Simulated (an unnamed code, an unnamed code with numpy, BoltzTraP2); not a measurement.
# Strain and the band edges of RbBr

What does a small strain do to the gap and valleys of RbBr?

Calculated with the unnamed code; DFT LDA, scalar-relativistic, plane waves, PAW.

The database entry behind the starting cell differs from later determinations by our own check (about 0.5 % short), so it need not match the best structure at ambient conditions.

**1. Set-up**

The structure is cubic, space group Fm-3m (No. 225). The conventional cell has a = 6.854 Å, b = 6.854 Å, c = 6.854 Å, α = 90.00°, β = 90.00°, γ = 90.00°. Rb has 6 Br at 3.43 Å nearest. Br has 6 Rb at 3.43 Å nearest. Farther neighbours and most contacts between anions are not listed.

**2. The cell as tabulated**

The cell keeps its given size, so that the results do not carry the functional's error in volume. Symmetry or small forces leave the ions in place.

Contents of input.yaml:

```yaml
crystal:
  lattice:
    - [0.0, 3.427, 3.427]
    - [3.427, 0.0, 3.427]
    - [3.427, 3.427, 0.0]
  atoms:
    - { symbol: Rb, position: [0.0, 0.0, 0.0] }
    - { symbol: Br, position: [0.5, 0.5, 0.5] }
kpoints:
  mp_grid: { grid: [6, 6, 6] }
hamiltonian:
  xc: lda
scf:
  occupations: { method: gaussian, width: 0.02 }
output:
  forces: true
  stress: true
  eigenvalues: true
  populations: true
```

Run with:

```console
$ dft run input.yaml --threads 2 --pin off --max-ram 5120MiB --backend cpu --events-out ev --progress --plain --runs-dir out
```

Numbers of over 12 decimals in the logs are rounded to 6 here.

What it wrote:

```text
Engine: dft, aarch64-unknown-linux-gnu
Pseudopotentials: kind: paw
Pseudopotential: Rb, paw, valence charge 9, recommended cutoff 420 eV (normal), Rb.paw
Pseudopotential: Br, paw, valence charge 7, recommended cutoff 420 eV (normal), Br.paw
Functional definition: SPW92
  exchange = slater_x
  correlation = pw_c
Crystal: 2 atoms, lattice volume = 80.496 Å³
Basis set: ecut = 420 eV, 1591 PW (Γ)
[...]
k-point 1: bands = [... 4 lower, -7.4840, 0.5949, 0.8281, 0.8281, 5.5433, 7.8069, 8.2999, 8.2999]
  k-point 2: bands = [... 4 lower, -7.4644, 0.0837, 0.6427, 0.6427, 6.8150, 7.9354, 9.2207, 9.2207]
  k-point 15: bands = [... 4 lower, -7.5017, 0.4875, 0.4917, 0.6497, 6.9434, 8.4790, 8.6037, 9.6358]
--- Löwdin populations: 2 sites ---
  site symbol       q [e]
     0     Rb      8.2882
     1     Br      7.6511
  spilling = 0.003797 (of n_electrons = 16.000000)
[key lines of the parts left out:]
SCF converged after 6 iterations
Free energy (F): -5868.100143 eV
Fermi energy:    2.902536 eV
P = ⅓ Tr σ = -1.2296 GPa (-12.296 kbar)
```

It took 0.66 s on 2 threads of Arm Neoverse V2, shared host; peak memory 0.29 GiB.

This step gave:

| Item | Value |
| --- | --- |
| free energy | -5868.1001 eV |
| pressure | -1.230 GPa |
| energy per atom | -2934.0501 eV |
| volume per atom | 40.25 Å³ |
| VBM k | 0, 0, 0 |
| CBM k | 0, 0, 0 |
| gap on the ground-state mesh | 3.950 eV |
| direct gap on the ground-state mesh | 3.950 eV |

At this level the gap is 3.95 eV on the k-mesh of the self-consistent run, which can miss the band edges.

**3. Effective masses**

Central differences along 13 directions give the curvature at each extremum. Two step lengths are used, which the caption names.

input.yaml, the sections that differ from step 2:

```yaml
scf:
  occupations: { method: gaussian, width: 0.01 }
  n_extra_bands: 8
output:
  eigenvalues: true
  eigenstates:
    kpoints:
      - [0.0, 0.0, 0.0]
      - [0.0, 0.004363392, 0.004363392]
      - [0.004363392, 0.0, 0.004363392]
      - [0.004363392, 0.004363392, 0.0]
      - [0.003085384, 0.003085384, 0.006170768]
      - [-0.003085384, 0.003085384, 0.0]
      - [0.003085384, 0.006170768, 0.003085384]
      - [-0.003085384, 0.0, 0.003085384]
      [... 98 more points cut here ...]
checkpoint:
  read: start.run
  write: ck
  compress: false
  write_wavefunctions: false
  write_every: 100000
# crystal, kpoints, hamiltonian: as in step 2
```

What it wrote:

```text
[...]
Crystal: 2 atoms, lattice volume = 80.496 Å³
Basis set: ecut = 420 eV, 1591 PW (Γ)
Bands: 16, of which v1, the nominal top of the filled ones, is band 8 counted from 1 (7 counted from 0)
Symmetry: 48 space group operations
[...]
k-points: 16 of 216
[...]
--- Band table (eV; the first three rows and the last of 16) ---
  k-point 0: bands = [... 4 lower, -7.4939, 0.9277, 0.9277, 0.9277, 4.8773, 7.9691, 7.9691, 7.9691, ... 4 higher]
  k-point 1: bands = [... 4 lower, -7.4840, 0.5949, 0.8281, 0.8281, 5.5433, 7.8069, 8.2999, 8.2999, ... 4 higher]
  k-point 2: bands = [... 4 lower, -7.4644, 0.0837, 0.6427, 0.6427, 6.8150, 7.9354, 9.2207, 9.2207, ... 4 higher]
  k-point 15: bands = [... 4 lower, -7.5017, 0.4875, 0.4917, 0.6497, 6.9434, 8.4790, 8.6037, 9.6358, ... 4 higher]
[key lines of the parts left out:]
SCF converged after 2 iterations
Free energy (F): -5868.100143 eV
Fermi energy:    2.902494 eV
```

Elapsed: 3.8 s, on 2 threads; peak memory 0.32 GiB; 7 s of CPU time.

This step gave:

| Quantity | Value |
| --- | --- |
| gap | 3.950 eV |
| least direct gap at the extrema | 3.950 eV |

Principal masses from central differences at 0.008 and 0.03 1/Å; none where several bands meet, where no mass tensor could be fitted or where the gap at the point is too small for a parabola. Band extrema:

```csv
band,point,k1,k2,k3,valleys in the zone,degeneracy,E - E_VBM (eV),direct gap there (eV),m1 (m_e),m2 (m_e),m3 (m_e),DOS mass of one valley (m_e),conductivity mass (m_e),non-parabolicity (1/eV)
conduction,Γ,0,0,0,1,1,3.95,3.95,0.352,0.352,0.352,0.352,0.352,-
valence,Γ,0,0,0,1,3,0,3.95,-,-,-,-,-,-
```

The refined gap is 3.950 eV, within a few meV of the value on the ground-state mesh. The valence top is threefold here, which spin–orbit coupling would split.

**4. Strained cell: uniform, +0.5 %**

Uniform scaling of the cell gives the volume potentials and the stiffness against it.

The cell differs from the one that the last finished run ended in (a 4.847 → 4.871 Å, b 4.847 → 4.871 Å, c 4.847 → 4.871 Å).

input.yaml, the sections that differ from step 3:

```yaml
crystal:
  lattice:
    - [0.0, 3.444135, 3.444135]
    - [3.444135, 0.0, 3.444135]
    - [3.444135, 3.444135, 0.0]
  atoms:
    - { symbol: Rb, position: [0.0, 0.0, 0.0] }
    - { symbol: Br, position: [0.5, 0.5, 0.5] }
output:
  forces: true
  stress: true
  eigenvalues: true
  eigenstates: { kpoints: [[0.0, 0.0, 0.0], [0.0, 0.0, 0.0]] }
  write_potential: true
  volumetric_format: npy
# kpoints, hamiltonian, scf: as in step 3
# checkpoint: removed
```

What it wrote:

```text
[...]
Crystal: 2 atoms, lattice volume = 81.709 Å³
Basis set: ecut = 420 eV, 1639 PW (Γ)
Bands: 16, of which v1, the nominal top of the filled ones, is band 8 counted from 1 (7 counted from 0)
Symmetry: 48 space group operations
[...]
k-points: 16 of 216
[...]
k-point 0: bands = [... 4 lower, -7.6228, 0.8277, 0.8277, 0.8277, 4.7421, 7.8655, 7.8655, 7.8655, ... 4 higher]
  k-point 1: bands = [... 4 lower, -7.6139, 0.5038, 0.7320, 0.7320, 5.3975, 7.7011, 8.1914, 8.1914, ... 4 higher]
  k-point 2: bands = [... 4 lower, -7.5963, 0.0050, 0.5534, 0.5534, 6.6634, 7.8083, 9.0979, 9.0979, ... 4 higher]
  k-point 15: bands = [... 4 lower, -7.6308, 0.3915, 0.4036, 0.5525, 6.8449, 8.3147, 8.4673, 9.4746, ... 4 higher]
[key lines of the parts left out:]
SCF converged after 6 iterations
Free energy (F): -5868.090180 eV
Fermi energy:    2.784903 eV
P = ⅓ Tr σ = -1.3971 GPa (-13.971 kbar)
```

It took 0.87 s on 2 threads; peak memory 0.29 GiB; 1.6 s of CPU time.

From the run's Fermi level; bands 1 to 8 are filled. Levels at the listed points:

```csv
k1,k2,k3,band 6 (eV),band 7 (eV),band 8 (eV),band 9 (eV),band 10 (eV),band 11 (eV)
0,0,0,-1.957,-1.957,-1.957,1.957,5.081,5.081
0,0,0,-1.957,-1.957,-1.957,1.957,5.081,5.081
```

The pressure is -1.40 GPa.

The run ends at a pressure of -1.40 GPa.

**5. Strained cell: uniform, -0.5 %**

The opposite sign, so that central differences cancel the even orders.

The cell differs from the one that the last finished run ended in (a 4.871 → 4.822 Å, b 4.871 → 4.822 Å, c 4.871 → 4.822 Å).

Edit input.yaml of step 4 so:

```diff
@@ -2,5 +2,5 @@
   lattice:
-    - [0.0, 3.444135, 3.444135]
-    - [3.444135, 0.0, 3.444135]
-    - [3.444135, 3.444135, 0.0]
+    - [0.0, 3.409865, 3.409865]
+    - [3.409865, 0.0, 3.409865]
+    - [3.409865, 3.409865, 0.0]
   atoms:
```

What it wrote:

```text
[...]
Crystal: 2 atoms, lattice volume = 79.294 Å³
Basis set: ecut = 420 eV, 1471 PW (Γ)
Bands: 16, of which v1, the nominal top of the filled ones, is band 8 counted from 1 (7 counted from 0)
Symmetry: 48 space group operations
[...]
k-points: 16 of 216
[...]
k-point 0: bands = [... 4 lower, -7.3629, 1.0302, 1.0302, 1.0302, 5.0160, 8.0746, 8.0746, 8.0746, ... 4 higher]
  k-point 1: bands = [... 4 lower, -7.3519, 0.6885, 0.9267, 0.9267, 5.6927, 7.9147, 8.4104, 8.4104, ... 4 higher]
  k-point 2: bands = [... 4 lower, -7.3301, 0.1643, 0.7342, 0.7342, 6.9693, 8.0656, 9.3457, 9.3457, ... 4 higher]
  k-point 15: bands = [... 4 lower, -7.3704, 0.5820, 0.5864, 0.7497, 7.0437, 8.6466, 8.7426, 9.8002, ... 4 higher]
[key lines of the parts left out:]
SCF converged after 6 iterations
Free energy (F): -5868.108685 eV
Fermi energy:    3.023152 eV
P = ⅓ Tr σ = -1.0458 GPa (-10.458 kbar)
```

Wall time 0.86 s (2 threads); peak memory 0.29 GiB; 1.6 s of CPU time.

From the run's Fermi level; bands 1 to 8 are filled. Levels at the listed points:

```csv
k1,k2,k3,band 6 (eV),band 7 (eV),band 8 (eV),band 9 (eV),band 10 (eV),band 11 (eV)
0,0,0,-1.993,-1.993,-1.993,1.993,5.051,5.051
0,0,0,-1.993,-1.993,-1.993,1.993,5.051,5.051
```

The pressure is -1.05 GPa.

The run ends at a pressure of -1.05 GPa.

**6. Strained cell: along z, +0.5 %**

A stretch along z lowers the symmetry: it can split degenerate edges and shift valleys on the z axis against those on x and y.

The cell differs from the one that the last finished run ended in (a 4.822 → 4.859 Å, b 4.822 → 4.859 Å, c 4.822 → 4.847 Å).

Edit input.yaml of step 5 so:

```diff
@@ -2,5 +2,5 @@
   lattice:
-    - [0.0, 3.409865, 3.409865]
-    - [3.409865, 0.0, 3.409865]
-    - [3.409865, 3.409865, 0.0]
+    - [0.0, 3.427, 3.444135]
+    - [3.427, 0.0, 3.444135]
+    - [3.427, 3.427, 0.0]
   atoms:
```

What it wrote:

```text
[...]
Crystal: 2 atoms, lattice volume = 80.898 Å³
Basis set: ecut = 420 eV, 1599 PW (Γ)
Bands: 16, of which v1, the nominal top of the filled ones, is band 8 counted from 1 (7 counted from 0)
Symmetry: 16 space group operations
[...]
k-points: 30 of 216
[...]
k-point 0: bands = [... 4 lower, -7.5361, 0.8905, 0.8960, 0.8960, 4.8319, 7.9144, 7.9446, 7.9446, ... 4 higher]
  k-point 1: bands = [... 4 lower, -7.5274, 0.5644, 0.7947, 0.7971, 5.4943, 7.7714, 8.2549, 8.2726, ... 4 higher]
  k-point 2: bands = [... 4 lower, -7.5084, 0.0573, 0.6126, 0.6129, 6.7641, 7.8928, 9.1734, 9.1859, ... 4 higher]
  k-point 29: bands = [... 4 lower, -7.6124, 0.3900, 0.7327, 0.7327, 6.2128, 7.6618, 9.6723, 9.9512, ... 4 higher]
[key lines of the parts left out:]
SCF converged after 6 iterations
Free energy (F): -5868.096882 eV
Fermi energy:    2.863930 eV
P = ⅓ Tr σ = -1.2860 GPa (-12.860 kbar)
```

The job ended after 1.3 s (2 threads; peak memory 0.31 GiB).

From the run's Fermi level; bands 1 to 8 are filled. Levels at the listed points:

```csv
k1,k2,k3,band 6 (eV),band 7 (eV),band 8 (eV),band 9 (eV),band 10 (eV),band 11 (eV)
0,0,0,-1.974,-1.968,-1.968,1.968,5.051,5.081
0,0,0,-1.974,-1.968,-1.968,1.968,5.051,5.081
```

The run ends at a pressure of -1.29 GPa.

**7. Strained cell: along z, -0.5 %**

The same strain reversed: the difference of the two runs gives the linear term.

The cell differs from the one that the last finished run ended in (a 4.859 → 4.834 Å, b 4.859 → 4.834 Å, γ 59.8 → 60.2°).

Edit input.yaml of step 6 so:

```diff
@@ -2,4 +2,4 @@
   lattice:
-    - [0.0, 3.427, 3.444135]
-    - [3.427, 0.0, 3.444135]
+    - [0.0, 3.427, 3.409865]
+    - [3.427, 0.0, 3.409865]
     - [3.427, 3.427, 0.0]
```

What it wrote:

```text
[...]
Crystal: 2 atoms, lattice volume = 80.093 Å³
Basis set: ecut = 420 eV, 1519 PW (Γ)
Bands: 16, of which v1, the nominal top of the filled ones, is band 8 counted from 1 (7 counted from 0)
Symmetry: 16 space group operations
[...]
k-points: 30 of 216
[...]
k-point 0: bands = [... 4 lower, -7.4498, 0.9596, 0.9596, 0.9657, 4.9232, 7.9940, 7.9940, 8.0246, ... 4 higher]
  k-point 1: bands = [... 4 lower, -7.4401, 0.6259, 0.8594, 0.8621, 5.5926, 7.8426, 8.3277, 8.3458, ... 4 higher]
  k-point 2: bands = [... 4 lower, -7.4197, 0.1103, 0.6729, 0.6732, 6.8660, 7.9785, 9.2560, 9.2685, ... 4 higher]
  k-point 29: bands = [... 4 lower, -7.5302, 0.4692, 0.7916, 0.7916, 6.2609, 7.7762, 9.8149, 10.0522, ... 4 higher]
[key lines of the parts left out:]
SCF converged after 6 iterations
Free energy (F): -5868.103047 eV
Fermi energy:    2.944426 eV
P = ⅓ Tr σ = -1.1689 GPa (-11.689 kbar)
```

Wall time 1.3 s (2 threads); peak memory 0.31 GiB; 2.5 s of CPU time.

From the run's Fermi level; bands 1 to 8 are filled. Levels at the listed points:

```csv
k1,k2,k3,band 6 (eV),band 7 (eV),band 8 (eV),band 9 (eV),band 10 (eV),band 11 (eV)
0,0,0,-1.985,-1.985,-1.979,1.979,5.05,5.05
0,0,0,-1.985,-1.985,-1.979,1.979,5.05,5.05
```

The run ends at a pressure of -1.17 GPa.

**8. Strained cell: shear along [111], +0.5 %**

A shear along [111] gives the trigonal potential and C44.

The cell differs from the one that the last finished run ended in (a 4.834 → 4.871 Å, b 4.834 → 4.871 Å, c 4.847 → 4.871 Å, α 59.9 → 59.3°, β 59.9 → 59.3°, γ 60.2 → 59.3°).

Edit input.yaml of step 7 so:

```diff
@@ -2,5 +2,5 @@
   lattice:
-    - [0.0, 3.427, 3.409865]
-    - [3.427, 0.0, 3.409865]
-    - [3.427, 3.427, 0.0]
+    - [0.03427, 3.444135, 3.444135]
+    - [3.444135, 0.03427, 3.444135]
+    - [3.444135, 3.444135, 0.03427]
   atoms:
```

What it wrote:

```text
[...]
Crystal: 2 atoms, lattice volume = 80.490 Å³
Basis set: ecut = 420 eV, 1537 PW (Γ)
Bands: 16, of which v1, the nominal top of the filled ones, is band 8 counted from 1 (7 counted from 0)
Symmetry: 12 space group operations
[...]
k-points: 32 of 216
[...]
k-point 0: bands = [... 4 lower, -7.4931, 0.9125, 0.9370, 0.9370, 4.8775, 7.8910, 8.0100, 8.0100, ... 4 higher]
  k-point 1: bands = [... 4 lower, -7.4842, 0.5997, 0.8137, 0.8369, 5.5465, 7.8222, 8.2373, 8.3442, ... 4 higher]
  k-point 2: bands = [... 4 lower, -7.4662, 0.0865, 0.6246, 0.6507, 6.8200, 7.9463, 9.1623, 9.2758, ... 4 higher]
  k-point 31: bands = [... 4 lower, -7.4455, -0.1315, 0.5786, 0.5786, 7.3859, 8.2895, 10.1671, 10.1671, ... 4 higher]
[key lines of the parts left out:]
SCF converged after 6 iterations
Free energy (F): -5868.099837 eV
Fermi energy:    2.907249 eV
P = ⅓ Tr σ = -1.2305 GPa (-12.305 kbar)
```

The job ended after 1.4 s (2 threads; peak memory 0.31 GiB).

From the run's Fermi level; bands 1 to 8 are filled. Levels at the listed points:

```csv
k1,k2,k3,band 6 (eV),band 7 (eV),band 8 (eV),band 9 (eV),band 10 (eV),band 11 (eV)
0,0,0,-1.995,-1.97,-1.97,1.97,4.984,5.103
0,0,0,-1.995,-1.97,-1.97,1.97,4.984,5.103
```

The run ends at a pressure of -1.23 GPa.

**9. Strained cell: shear along [111], -0.5 %**

The same strain reversed: the difference of the two runs gives the linear term.

The cell differs from the one that the last finished run ended in (a 4.871 → 4.822 Å, b 4.871 → 4.822 Å, c 4.871 → 4.822 Å, α 59.3 → 60.7°, β 59.3 → 60.7°, γ 59.3 → 60.7°).

Edit input.yaml of step 8 so:

```diff
@@ -2,5 +2,5 @@
   lattice:
-    - [0.03427, 3.444135, 3.444135]
-    - [3.444135, 0.03427, 3.444135]
-    - [3.444135, 3.444135, 0.03427]
+    - [-0.03427, 3.409865, 3.409865]
+    - [3.409865, -0.03427, 3.409865]
+    - [3.409865, 3.409865, -0.03427]
   atoms:
```

What it wrote:

```text
[...]
Crystal: 2 atoms, lattice volume = 80.490 Å³
Basis set: ecut = 420 eV, 1555 PW (Γ)
Bands: 16, of which v1, the nominal top of the filled ones, is band 8 counted from 1 (7 counted from 0)
Symmetry: 12 space group operations
[...]
k-points: 32 of 216
[...]
k-point 0: bands = [... 4 lower, -7.4925, 0.9209, 0.9209, 0.9446, 4.8775, 7.9291, 7.9291, 8.0529, ... 4 higher]
  k-point 1: bands = [... 4 lower, -7.4833, 0.5921, 0.8219, 0.8445, 5.5404, 7.7919, 8.2564, 8.3686, ... 4 higher]
  k-point 2: bands = [... 4 lower, -7.4619, 0.0823, 0.6373, 0.6628, 6.8105, 7.9249, 9.1663, 9.2846, ... 4 higher]
  k-point 31: bands = [... 4 lower, -7.4636, -0.1227, 0.5354, 0.5354, 7.3965, 8.3820, 10.2363, 10.2363, ... 4 higher]
[key lines of the parts left out:]
SCF converged after 6 iterations
Free energy (F): -5868.099848 eV
Fermi energy:    2.911063 eV
P = ⅓ Tr σ = -1.2305 GPa (-12.305 kbar)
```

Run time: 1.4 s. Hardware: 2 threads; peak memory 0.31 GiB; 2.6 s of CPU time.

From the run's Fermi level; bands 1 to 8 are filled. Levels at the listed points:

```csv
k1,k2,k3,band 6 (eV),band 7 (eV),band 8 (eV),band 9 (eV),band 10 (eV),band 11 (eV)
0,0,0,-1.99,-1.99,-1.966,1.966,5.018,5.018
0,0,0,-1.99,-1.99,-1.966,1.966,5.018,5.018
```

The run ends at a pressure of -1.23 GPa.

**10. Deformation potentials**

Levels of different cells share no zero. Differences between bands need none; single edges are taken against the potential at the nuclei and a deep semicore band.

This step: DFT LDA, scalar-relativistic, plane waves, PAW (unnamed code with numpy post-processing).

Numbers from this step:

```
bulk modulus                            : 11.7 GPa
conduction volume potential             : -0.303 eV, from the deepest semicore band
valence volume potential                : 2.078 eV, from the deepest semicore band
C11                                     : 28.8 GPa
C12                                     : 3.1 GPa
C44                                     : 4.6 GPa
shear deformation potential b           : -0.384 eV (Bir-Pikus, valence band at Γ)
shear deformation potential d           : -0.928 eV (Bir-Pikus, valence band at Γ)
effective acoustic potentials           : 0.3, 2.44 eV, electrons and holes, as the scattering model takes them: the volume part, with a shear part where a uniaxial potential or b and d were obtained; below cubic symmetry the r.m.s. over the strain directions that were run, each counted once
volume deformation potential of the gap : -2.381 eV, dE_gap/dlnV
pressure coefficient of the gap         : 203.3 meV/GPa
```

Central differences at +-0.005; hydro per unit volume strain; trig: xy = yz = xz; mean over a degenerate set; potential at the nuclei: smooth potential under a Gaussian of 0.2 Å, mean over atoms; neither reference gives absolute potentials. Deformation, by row:

```csv
strain,band,point,kx (Å⁻¹),ky (Å⁻¹),kz (Å⁻¹),"dE/d(strain), from the electrostatic potential at the nuclei (eV)",the same from the deepest semicore band (eV),lowest branch less the mean (eV),highest branch less the mean (eV)
hydro,conduction,Γ,0,0,0,-1.351,-0.303,-,-
hydro,valence,Γ,0,0,0,1.031,2.078,0,0
zz,conduction,Γ,0,0,0,-1.351,-0.303,-,-
zz,valence,Γ,0,0,0,1.028,2.077,-0.769,0.384
trig,conduction,Γ,0,0,0,0.002,0,-,-
trig,valence,Γ,0,0,0,0.007,0.004,-3.213,1.607
```

One per cent more volume, by uniform scaling, moves the gap of 3.95 eV by -24 meV.

**11. Results**

```yaml
bulk_modulus: 11.7 GPa
conduction_volume_potential: -0.303 eV, from the deepest semicore band
valence_volume_potential: 2.078 eV, from the deepest semicore band
c11: 28.8 GPa
c12: 3.1 GPa
c44: 4.6 GPa
shear_deformation_potential_b: -0.384 eV (Bir-Pikus, valence band at Γ)
shear_deformation_potential_d: -0.928 eV (Bir-Pikus, valence band at Γ)
effective_acoustic_potentials: 0.3, 2.44 eV, electrons and holes, as the scattering model takes them: the volume part, with a shear part where a uniaxial potential or b and d were obtained; below cubic symmetry the r.m.s. over the strain directions that were run, each counted once
volume_deformation_potential_of_the_gap: -2.381 eV, dE_gap/dlnV
pressure_coefficient_of_the_gap: 203.3 meV/GPa
```

The gap changes by -2.38 eV per unit of uniform volume strain, and by 203 meV per GPa of hydrostatic pressure. Uniform shrinking of the cell opens the gap. Differences between bands need no reference. Shifts of a single edge depend on the reference, and neither one used here is absolute. Spin–orbit coupling is left out, which can shift and split bands of the heavier elements. The cell is held at the given size, where this functional leaves a pressure of -1.2 GPa; gaps, masses and elastic constants belong to that cell.

[Launcher and loader lines and one remark on files are left out of these logs.]

[Logs are printed without paths, hosts, clocks, repeated set-up lines and the standing remarks that a program may print on its own settings, such as how far it seeks lower states.]

[Hosts, paths, dates, database ids (printed as entryN), source tags and the programs' standing remarks are cut or masked in the printed files.]
